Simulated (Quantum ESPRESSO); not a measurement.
# ZnO (zincite): band edges against volume

How do the gap and the masses of ZnO (zincite) follow its volume? The cell was relaxed beforehand at this level; its volume lies 3.4 % over that of the starting entry.

Calculated with Quantum ESPRESSO 7.5; DFT PBE, scalar-relativistic, plane waves, PseudoDojo norm-conserving pseudopotentials, table sr-pbe-0.4.1-standard.

## (1) The structure

The structure is hexagonal, space group P6_3mc (No. 186). The conventional cell has a = 3.282 Å, b = 3.282 Å, c = 5.278 Å, α = 90.00°, β = 90.00°, γ = 120.00°. Zn has 4 O at 2.00 to 2.01 Å nearest. Nearest to O lie 4 Zn at 2.00 to 2.01 Å. Farther neighbours and most contacts between anions are not listed.

## (2) Ground state

The ground state of the cell from which the strained cells are made.

scf.in reads:

```
 &control
    calculation='scf',
    prefix='x',
    outdir='./tmp',
    pseudo_dir='./pseudo',
    tprnfor=.true.,
    tstress=.true.,
 /
 &system
    ibrav=0,
    nat=4,
    ntyp=2,
    ecutwfc=84.0,
    occupations='fixed',
    nbnd=28,
 /
 &electrons
    conv_thr=1.0d-12,
    mixing_beta=0.7,
    electron_maxstep=100,
 /
ATOMIC_SPECIES
 Zn     65.3800  Zn.upf
 O      15.9990  O.upf
CELL_PARAMETERS angstrom
     3.281909564    0.000000000    0.000000000
    -1.640954782    2.842217055    0.000000000
     0.000000000    0.000000000    5.278119987
ATOMIC_POSITIONS crystal
 Zn     0.333333333   0.666666667   0.499441738
 Zn     0.666666667   0.333333333  -0.000558262
 O      0.666666667   0.333333333   0.379568262
 O      0.333333333   0.666666667   0.879568262
K_POINTS automatic
 9 9 4 0 0 0
```

The run is started by

```
$ OMP_NUM_THREADS=1 mpirun -n 4 pw.x -nk 4 -in scf.in > scf.out
```

Output:

```text
Program PWSCF v.7.5

     This program is part of the open-source Quantum ESPRESSO suite
     for quantum simulation of materials; please cite
         "P. Giannozzi et al., J. Phys.:Condens. Matter 21 395502 (2009);
         "P. Giannozzi et al., J. Phys.:Condens. Matter 29 465901 (2017);
         "P. Giannozzi et al., J. Chem. Phys. 152 154105 (2020);
     in publications or presentations arising from this work. More details at

     Message from routine setup:
[...]
Total force =     0.000033     Total SCF correction =     0.000000

     Computing stress (Cartesian axis) and pressure

          total   stress  (Ry/bohr**3)                   (kbar)     P=        0.43
   0.00000280   0.00000000   0.00000000            0.41        0.00        0.00
   0.00000000   0.00000280   0.00000000            0.00        0.41        0.00
   0.00000000   0.00000000   0.00000313            0.00        0.00        0.46

     Writing all to output data dir ./tmp/x.save/ :
     XML data file, charge density, pseudopotentials, collected wavefunctions

   JOB DONE.
[key lines of the parts left out:]
!    total energy              =    -902.41952305 Ry
convergence has been achieved in  14 iterations
```

Elapsed: 26 s, on 4 MPI ranks of Arm Neoverse V1, shared host; peak memory 0.09 GiB; 1.7 min of CPU time.

A gap read on the k-mesh alone can miss the band edges.

This step gave:

* free energy: -12278.0431 eV
* energy per atom: -3069.5108 eV
* volume per atom: 12.31 Å³
* pressure: 0.04267 GPa
* gap on the ground-state mesh: 0.8117 eV

At this level the gap is 0.81 eV on the k-mesh of the self-consistent run, which can miss the band edges.

## (3) Cell, V/V0 = 1

Only what the input leaves free is relaxed, among it some of the cell's degrees of freedom.

The unstrained member of the series.

relax.in, as its differences from scf.in of step 2:

```diff
@@ -1,3 +1,3 @@
  &control
-    calculation='scf',
+    calculation='vc-relax',
     prefix='x',
@@ -7,2 +7,5 @@
     tstress=.true.,
+    forc_conv_thr=1.5d-04,
+    etot_conv_thr=1.0d-06,
+    nstep=40,
  /
@@ -13,9 +16,16 @@
     ecutwfc=84.0,
-    occupations='fixed',
-    nbnd=28,
+    occupations='smearing',
+    smearing='gaussian',
+    degauss=0.001,
  /
  &electrons
-    conv_thr=1.0d-12,
+    conv_thr=1.0d-10,
     mixing_beta=0.7,
     electron_maxstep=100,
+ /
+ &ions
+ /
+ &cell
+    press_conv_thr=0.1,
+    cell_dofree='shape',
  /
```

The run is started by

```
$ OMP_NUM_THREADS=1 mpirun -n 4 pw.x -nk 4 -in relax.in > relax.out
```

Output:

```text
[banner, memory and clock lines left out]
Program PWSCF v.7.5

     Message from routine setup:
     using ibrav=0 with symmetry is DISCOURAGED, use correct ibrav instead

     G-vector sticks info

     bravais-lattice index     =            0
     lattice parameter (alat)  =       6.2019  a.u.
     unit-cell volume          =     332.2460 (a.u.)^3
     number of atoms/cell      =            4
     number of atomic types    =            2
[...]
Total force =     0.000033     Total SCF correction =     0.000001

     Computing stress (Cartesian axis) and pressure

          total   stress  (Ry/bohr**3)                   (kbar)     P=        0.44
   0.00000286   0.00000000  -0.00000000            0.42        0.00       -0.00
   0.00000000   0.00000286  -0.00000000            0.00        0.42       -0.00
  -0.00000000  -0.00000000   0.00000319           -0.00       -0.00        0.47

     XML data file, charge density, pseudopotentials, collected wavefunctions
[key lines of the parts left out:]
!    total energy              =    -902.41952299 Ry
the Fermi energy is     9.4855 ev
convergence has been achieved in  11 iterations
```

It took 46 s on 4 MPI ranks; peak memory 0.1 GiB; 3.1 min of CPU time.

Little changed from the start: no atom moved by 0.005 Å and no cell edge by 0.1 %.

The pressure is 0.04 GPa.

## (4) Band edges, V/V0 = 1

The curvature is taken from levels at small steps around each extremum, in 13 directions and at two step lengths.

bands.in reads:

```
 &control
  verbosity = 'high'
    calculation='bands',
    prefix='x',
    outdir='./tmp',
    pseudo_dir='./pseudo',
 /
 &system
  nbnd = 36
    ibrav=0,
    nat=4,
    ntyp=2,
    ecutwfc=84.0,
    occupations='smearing',
    smearing='gaussian',
    degauss=0.001,
 /
 &electrons
  diago_full_acc = .true.
  diago_thr_init = 1.0d-9
    conv_thr=1.0d-10,
    mixing_beta=0.7,
    electron_maxstep=100,
 /
  ATOMIC_SPECIES
 Zn     65.3800  Zn.upf
 O      15.9990  O.upf
CELL_PARAMETERS angstrom
     3.281909564    0.000000000    0.000000000
    -1.640954782    2.842217055    0.000000000
     0.000000000    0.000000000    5.278119987
ATOMIC_POSITIONS crystal
 Zn     0.333333333   0.666666667   0.499441738
 Zn     0.666666667   0.333333333  -0.000558262
 O      0.666666667   0.333333333   0.379568262
 O      0.333333333   0.666666667   0.879568262
K_POINTS crystal
 106
   0.000000000  0.000000000  0.000000000 1
   0.004178657 -0.002089329  0.000000000 1
   0.000000000  0.003618823  0.000000000 1
   0.000000000  0.000000000  0.006720311 1
   0.002954757  0.001081516  0.000000000 1
   0.002954757 -0.004036273  0.000000000 1
   0.002954757 -0.001477378  0.004751978 1
   0.002954757 -0.001477378 -0.004751978 1
      [... 98 more points cut here ...]
```

The run is started by

```
$ OMP_NUM_THREADS=1 mpirun -n 4 pw.x -nk 4 -in bands.in > bands.out
```

Output:

```text
[banner, memory and clock lines left out]
Program PWSCF v.7.5

     Atomic positions and unit cell read from directory:
     ./tmp/x.save/

     Message from routine setup:
     using ibrav=0 with symmetry is DISCOURAGED, use correct ibrav instead

     G-vector sticks info

     bravais-lattice index     =            0
     lattice parameter (alat)  =       6.2019  a.u.
     unit-cell volume          =     332.2460 (a.u.)^3
     number of atoms/cell      =            4
     number of atomic types    =            2
     number of electrons       =        52.00
[...]
23.0949  23.0962  25.5269  27.1302

          k = 0.0000 0.0000 0.0042 (  4283 PWs)   bands (ev):

  -114.3090-114.3089 -68.4953 -68.4927 -68.4909 -68.4909 -68.4904 -68.4904
[...]
23.0957  23.0957  25.5275  27.1322

     [... levels at further points cut ...]
          k = 0.0090-0.0090-0.0090 (  4278 PWs)   bands (ev):

  -114.3090-114.3089 -68.4953 -68.4927 -68.4909 -68.4909 -68.4904 -68.4904
[...]
4.5969   4.5971   4.7904   4.7910   5.0777   8.3611   8.3640   9.0298
     9.0985   9.1104   9.9465  14.2771  17.2558  21.8772  21.8949  22.9999
    23.0840  23.0963  25.5312  27.1199

     XML data file, pseudopotentials, collected wavefunctions
```

Wall time 37 s (4 MPI ranks); peak memory 0.09 GiB.

Principal masses from central differences at 0.008 and 0.03 1/Å; none where several bands meet, where no mass tensor could be fitted or where the gap at the point is too small for a parabola; 0.04 and 0.08 1/Å away from Γ, extrapolated to zero step, since the plane-wave count jumps with k. Band extrema:

| band | point | k1 | k2 | k3 | valleys in the zone | degeneracy | E - E_VBM (eV) | direct gap there (eV) | m1 (m_e) | m2 (m_e) | m3 (m_e) | DOS mass of one valley (m_e) | conductivity mass (m_e) | non-parabolicity (1/eV) |
| --- | --- | --- | --- | --- | --- | --- | --- | --- | --- | --- | --- | --- | --- | --- |
| conduction | Γ | 0 | 0 | 0 | 1 | 1 | 0.8117 | 0.8117 | 0.144 | 0.144 | 0.145 | 0.145 | 0.145 | - |
| valence | Γ | 0 | 0 | 0 | 1 | 2 | 0 | 0.8117 | - | - | - | - | - | - |

The gap is 0.812 eV.

## (5) Cell, V/V0 = 0.98

The volume is imposed; shape and ions relax where symmetry leaves them free.

The cell differs from the one that the last finished run ended in (a 3.282 → 3.260 Å, b 3.282 → 3.260 Å, c 5.278 → 5.243 Å).

relax.in, as its differences from that of step 3:

```diff
@@ -35,5 +35,5 @@
 CELL_PARAMETERS angstrom
-     3.281909564    0.000000000    0.000000000
-    -1.640954782    2.842217055    0.000000000
-     0.000000000    0.000000000    5.278119987
+     3.259882661    0.000000000    0.000000000
+    -1.629941331    2.823141198    0.000000000
+     0.000000000    0.000000000    5.242695296
 ATOMIC_POSITIONS crystal
```

The run is started by

```
$ OMP_NUM_THREADS=1 mpirun -n 4 pw.x -nk 4 -in relax.in > relax.out
```

Output:

```text
[banner, memory and clock lines left out]
Program PWSCF v.7.5

     Message from routine setup:
     using ibrav=0 with symmetry is DISCOURAGED, use correct ibrav instead

     G-vector sticks info

     bravais-lattice index     =            0
     lattice parameter (alat)  =       6.1603  a.u.
     unit-cell volume          =     325.6010 (a.u.)^3
     number of atoms/cell      =            4
     number of atomic types    =            2
[...]
atom    4 type  2   force =    -0.00000000   -0.00000000    0.00002055

     Total force =     0.000041     Total SCF correction =     0.000000

     Computing stress (Cartesian axis) and pressure

          total   stress  (Ry/bohr**3)                   (kbar)     P=       28.89
[...]
0.00000000   0.00019608  -0.00000000            0.00       28.84       -0.00
   0.00000000   0.00000000   0.00019695            0.00        0.00       28.97

     XML data file, charge density, pseudopotentials, collected wavefunctions
[key lines of the parts left out:]
!    total energy              =    -902.41886007 Ry
the Fermi energy is     9.9120 ev
convergence has been achieved in  13 iterations
```

Run time: 2 min. Hardware: 4 MPI ranks; peak memory 0.17 GiB.

Step by step:

| step | energy less that of the first step (eV) | largest force (eV/Å) | volume (Å³) |
| --- | --- | --- | --- |
| 1 | 0.0000 | 0.0002 | 48.25 |
| 2 | 0.0000 | 0.0023 | 48.25 |
| 3 | 0.0000 | 0.0040 | 48.25 |
| 4 | 0.0000 | 0.0051 | 48.25 |
| 5 | 0.0000 | 0.0046 | 48.25 |
| 6 | 0.0000 | 0.0024 | 48.25 |
| 7 | 0.0000 | 0.0005 | 48.25 |
| 8 | 0.0000 | 0.0005 | 48.25 |

| conventional cell, symmetrised | before | after | change |
| --- | --- | --- | --- |
| a (Å) | 3.260 | 3.262 | +0.1 % |
| b (Å) | 3.260 | 3.262 | +0.1 % |
| c (Å) | 5.243 | 5.237 | -0.1 % |
| volume (Å³/atom) | 12.06 | 12.06 | -0.0 % |

The relaxed structure:

```xyz
4
Lattice="3.2616 0.0000 0.0000 -1.6308 2.8247 0.0000 0.0000 0.0000 5.2370" Properties=species:S:1:pos:R:3 pbc="T T T"
Zn    0.0000    1.8831    2.6145
Zn    1.6308    0.9416   -0.0040
O     1.6308    0.9416    1.9889
O     0.0000    1.8831    4.6074
```

The pressure is 2.89 GPa.

The cell shrank by 0.0 % in volume.

## (6) Band edges, V/V0 = 0.98

bands.in reads:

```
 &control
  verbosity = 'high'
    calculation='bands',
    prefix='x',
    outdir='./tmp',
    pseudo_dir='./pseudo',
 /
 &system
  nbnd = 36
    ibrav=0,
    nat=4,
    ntyp=2,
    ecutwfc=84.0,
    occupations='smearing',
    smearing='gaussian',
    degauss=0.001,
 /
 &electrons
  diago_full_acc = .true.
  diago_thr_init = 1.0d-9
    conv_thr=1.0d-10,
    mixing_beta=0.7,
    electron_maxstep=100,
 /
  ATOMIC_SPECIES
 Zn     65.3800  Zn.upf
 O      15.9990  O.upf
CELL_PARAMETERS angstrom
     3.261646626    0.000000000    0.000000000
    -1.630823313    2.824668836    0.000000000
     0.000000000    0.000000000    5.237026117
ATOMIC_POSITIONS crystal
 Zn     0.333333333   0.666666667   0.499239819
 Zn     0.666666667   0.333333333  -0.000760181
 O      0.666666667   0.333333333   0.379770181
 O      0.333333333   0.666666667   0.879770181
K_POINTS crystal
 106
   0.000000000  0.000000000  0.000000000 1
   0.004152857 -0.002076429  0.000000000 1
   0.000000000  0.003596480  0.000000000 1
   0.000000000  0.000000000  0.006667989 1
   0.002936514  0.001074839  0.000000000 1
   0.002936514 -0.004011352  0.000000000 1
   0.002936514 -0.001468257  0.004714980 1
   0.002936514 -0.001468257 -0.004714980 1
      [... 98 more points cut here ...]
```

The run is started by

```
$ OMP_NUM_THREADS=1 mpirun -n 4 pw.x -nk 4 -in bands.in > bands.out
```

Output:

```text
[banner, memory and clock lines left out]
Program PWSCF v.7.5

     Atomic positions and unit cell read from directory:
     ./tmp/x.save/
     Atomic positions from file used, from input discarded

     Message from routine setup:
     using ibrav=0 with symmetry is DISCOURAGED, use correct ibrav instead

     G-vector sticks info

     bravais-lattice index     =            0
     lattice parameter (alat)  =       6.1603  a.u.
     unit-cell volume          =     325.6010 (a.u.)^3
     number of atoms/cell      =            4
     number of atomic types    =            2
[...]
23.5656  23.5669  25.9645  27.5966

          k =-0.0000-0.0000 0.0042 (  4199 PWs)   bands (ev):

  -113.9821-113.9820 -68.1716 -68.1687 -68.1666 -68.1666 -68.1661 -68.1661
[...]
23.5664  23.5664  25.9651  27.5986

     [... levels at further points cut ...]
          k = 0.0090-0.0090-0.0090 (  4193 PWs)   bands (ev):

  -113.9821-113.9820 -68.1716 -68.1687 -68.1666 -68.1666 -68.1661 -68.1661
[...]
4.9092   4.9094   5.1129   5.1134   5.4048   8.6805   8.6833   9.3672
     9.4412   9.4528  10.3229  14.6930  17.6804  22.3123  22.3301  23.5003
    23.5548  23.5671  25.9690  27.5859

     XML data file, pseudopotentials, collected wavefunctions
```

The job ended after 33 s (4 MPI ranks; peak memory 0.17 GiB).

Principal masses from central differences at 0.008 and 0.03 1/Å; none where several bands meet, where no mass tensor could be fitted or where the gap at the point is too small for a parabola; 0.04 and 0.08 1/Å away from Γ, extrapolated to zero step, since the plane-wave count jumps with k. Band extrema:

| band | point | k1 | k2 | k3 | valleys in the zone | degeneracy | E - E_VBM (eV) | direct gap there (eV) | m1 (m_e) | m2 (m_e) | m3 (m_e) | DOS mass of one valley (m_e) | conductivity mass (m_e) | non-parabolicity (1/eV) |
| --- | --- | --- | --- | --- | --- | --- | --- | --- | --- | --- | --- | --- | --- | --- |
| conduction | Γ | 0 | 0 | 0 | 1 | 1 | 0.8465 | 0.8465 | 0.15 | 0.15 | 0.151 | 0.15 | 0.15 | - |
| valence | Γ | 0 | 0 | 0 | 1 | 2 | 0 | 0.8465 | - | - | - | - | - | - |

The gap is 0.847 eV, +35 meV against the first member of the series.

## (7) Cell, V/V0 = 1.02

The cell differs from the one that the last finished run ended in (a 3.262 → 3.304 Å, b 3.262 → 3.304 Å, c 5.237 → 5.313 Å).

relax.in, as its differences from that of step 5:

```diff
@@ -35,5 +35,5 @@
 CELL_PARAMETERS angstrom
-     3.259882661    0.000000000    0.000000000
-    -1.629941331    2.823141198    0.000000000
-     0.000000000    0.000000000    5.242695296
+     3.303644698    0.000000000    0.000000000
+    -1.651822349    2.861040233    0.000000000
+     0.000000000    0.000000000    5.313075443
 ATOMIC_POSITIONS crystal
```

The run is started by

```
$ OMP_NUM_THREADS=1 mpirun -n 4 pw.x -nk 4 -in relax.in > relax.out
```

Output:

```text
[banner, memory and clock lines left out]
Program PWSCF v.7.5

     Message from routine setup:
     using ibrav=0 with symmetry is DISCOURAGED, use correct ibrav instead

     G-vector sticks info

     bravais-lattice index     =            0
     lattice parameter (alat)  =       6.2430  a.u.
     unit-cell volume          =     338.8909 (a.u.)^3
     number of atoms/cell      =            4
     number of atomic types    =            2
[...]
atom    4 type  2   force =    -0.00000000    0.00000000   -0.00001152

     Total force =     0.000023     Total SCF correction =     0.000000

     Computing stress (Cartesian axis) and pressure

          total   stress  (Ry/bohr**3)                   (kbar)     P=      -25.11
[...]
0.00000000  -0.00017052  -0.00000000            0.00      -25.08       -0.00
  -0.00000000  -0.00000000  -0.00017103           -0.00       -0.00      -25.16

     XML data file, charge density, pseudopotentials, collected wavefunctions
[key lines of the parts left out:]
!    total energy              =    -902.41896868 Ry
the Fermi energy is     9.0721 ev
convergence has been achieved in  12 iterations
```

Run time: 2.1 min. Hardware: 4 MPI ranks; peak memory 0.18 GiB.

Little changed from the start: no atom moved by 0.005 Å and no cell edge by 0.1 %.

The pressure is -2.51 GPa.

## (8) Band edges, V/V0 = 1.02

bands.in reads:

```
 &control
  verbosity = 'high'
    calculation='bands',
    prefix='x',
    outdir='./tmp',
    pseudo_dir='./pseudo',
 /
 &system
  nbnd = 36
    ibrav=0,
    nat=4,
    ntyp=2,
    ecutwfc=84.0,
    occupations='smearing',
    smearing='gaussian',
    degauss=0.001,
 /
 &electrons
  diago_full_acc = .true.
  diago_thr_init = 1.0d-9
    conv_thr=1.0d-10,
    mixing_beta=0.7,
    electron_maxstep=100,
 /
  ATOMIC_SPECIES
 Zn     65.3800  Zn.upf
 O      15.9990  O.upf
CELL_PARAMETERS angstrom
     3.302095575    0.000000000    0.000000000
    -1.651047787    2.859698653    0.000000000
     0.000000000    0.000000000    5.318061694
ATOMIC_POSITIONS crystal
 Zn     0.333333333   0.666666667   0.499586169
 Zn     0.666666667   0.333333333  -0.000413831
 O      0.666666667   0.333333333   0.379423831
 O      0.333333333   0.666666667   0.879423831
K_POINTS crystal
 106
   0.000000000  0.000000000  0.000000000 1
   0.004204359 -0.002102179  0.000000000 1
   0.000000000  0.003641081  0.000000000 1
   0.000000000  0.000000000  0.006771166 1
   0.002972931  0.001088168  0.000000000 1
   0.002972931 -0.004061099  0.000000000 1
   0.002972931 -0.001486465  0.004787938 1
   0.002972931 -0.001486465 -0.004787938 1
      [... 98 more points cut here ...]
```

The run is started by

```
$ OMP_NUM_THREADS=1 mpirun -n 4 pw.x -nk 4 -in bands.in > bands.out
```

Output:

```text
[banner, memory and clock lines left out]
Program PWSCF v.7.5

     Atomic positions and unit cell read from directory:
     ./tmp/x.save/
     Atomic positions from file used, from input discarded

     Message from routine setup:
     using ibrav=0 with symmetry is DISCOURAGED, use correct ibrav instead

     G-vector sticks info

     bravais-lattice index     =            0
     lattice parameter (alat)  =       6.2430  a.u.
     unit-cell volume          =     338.8909 (a.u.)^3
     number of atoms/cell      =            4
     number of atomic types    =            2
[...]
22.6392  22.6405  25.1045  26.6807

          k = 0.0000 0.0000 0.0042 (  4367 PWs)   bands (ev):

  -114.6248-114.6247 -68.8082 -68.8059 -68.8042 -68.8042 -68.8037 -68.8037
[...]
22.6400  22.6400  25.1051  26.6826

     [... levels at further points cut ...]
          k = 0.0091-0.0091-0.0091 (  4381 PWs)   bands (ev):

  -114.6248-114.6247 -68.8082 -68.8059 -68.8042 -68.8042 -68.8037 -68.8037
[...]
4.2949   4.2951   4.4789   4.4796   4.7641   8.0558   8.0588   8.7061
     8.7704   8.7826   9.5854  13.8757  16.8488  21.4558  21.4733  22.5204
    22.6283  22.6406  25.1085  26.6707

     XML data file, pseudopotentials, collected wavefunctions
```

Run time: 37 s. Hardware: 4 MPI ranks; peak memory 0.18 GiB; 2.5 min of CPU time.

Principal masses from central differences at 0.008 and 0.03 1/Å; none where several bands meet, where no mass tensor could be fitted or where the gap at the point is too small for a parabola; 0.04 and 0.08 1/Å away from Γ, extrapolated to zero step, since the plane-wave count jumps with k. Band extrema:

| band | point | k1 | k2 | k3 | valleys in the zone | degeneracy | E - E_VBM (eV) | direct gap there (eV) | m1 (m_e) | m2 (m_e) | m3 (m_e) | DOS mass of one valley (m_e) | conductivity mass (m_e) | non-parabolicity (1/eV) |
| --- | --- | --- | --- | --- | --- | --- | --- | --- | --- | --- | --- | --- | --- | --- |
| conduction | Γ | 0 | 0 | 0 | 1 | 1 | 0.7776 | 0.7776 | 0.139 | 0.139 | 0.139 | 0.139 | 0.139 | - |
| valence | Γ | 0 | 0 | 0 | 1 | 2 | 0 | 0.7776 | - | - | - | - | - | - |

The gap is 0.778 eV, -34 meV against the first member of the series.

(Part 1 of 3 ends here.)

[Launcher and loader lines and one remark on files are left out of these logs.]

[Logs are printed without paths, hosts, clocks, repeated set-up lines and the standing remarks that a program may print on its own settings, such as how far it seeks lower states.]

[Hosts, paths, dates, database ids (printed as entryN), source tags and the programs' standing remarks are cut or masked in the printed files.]
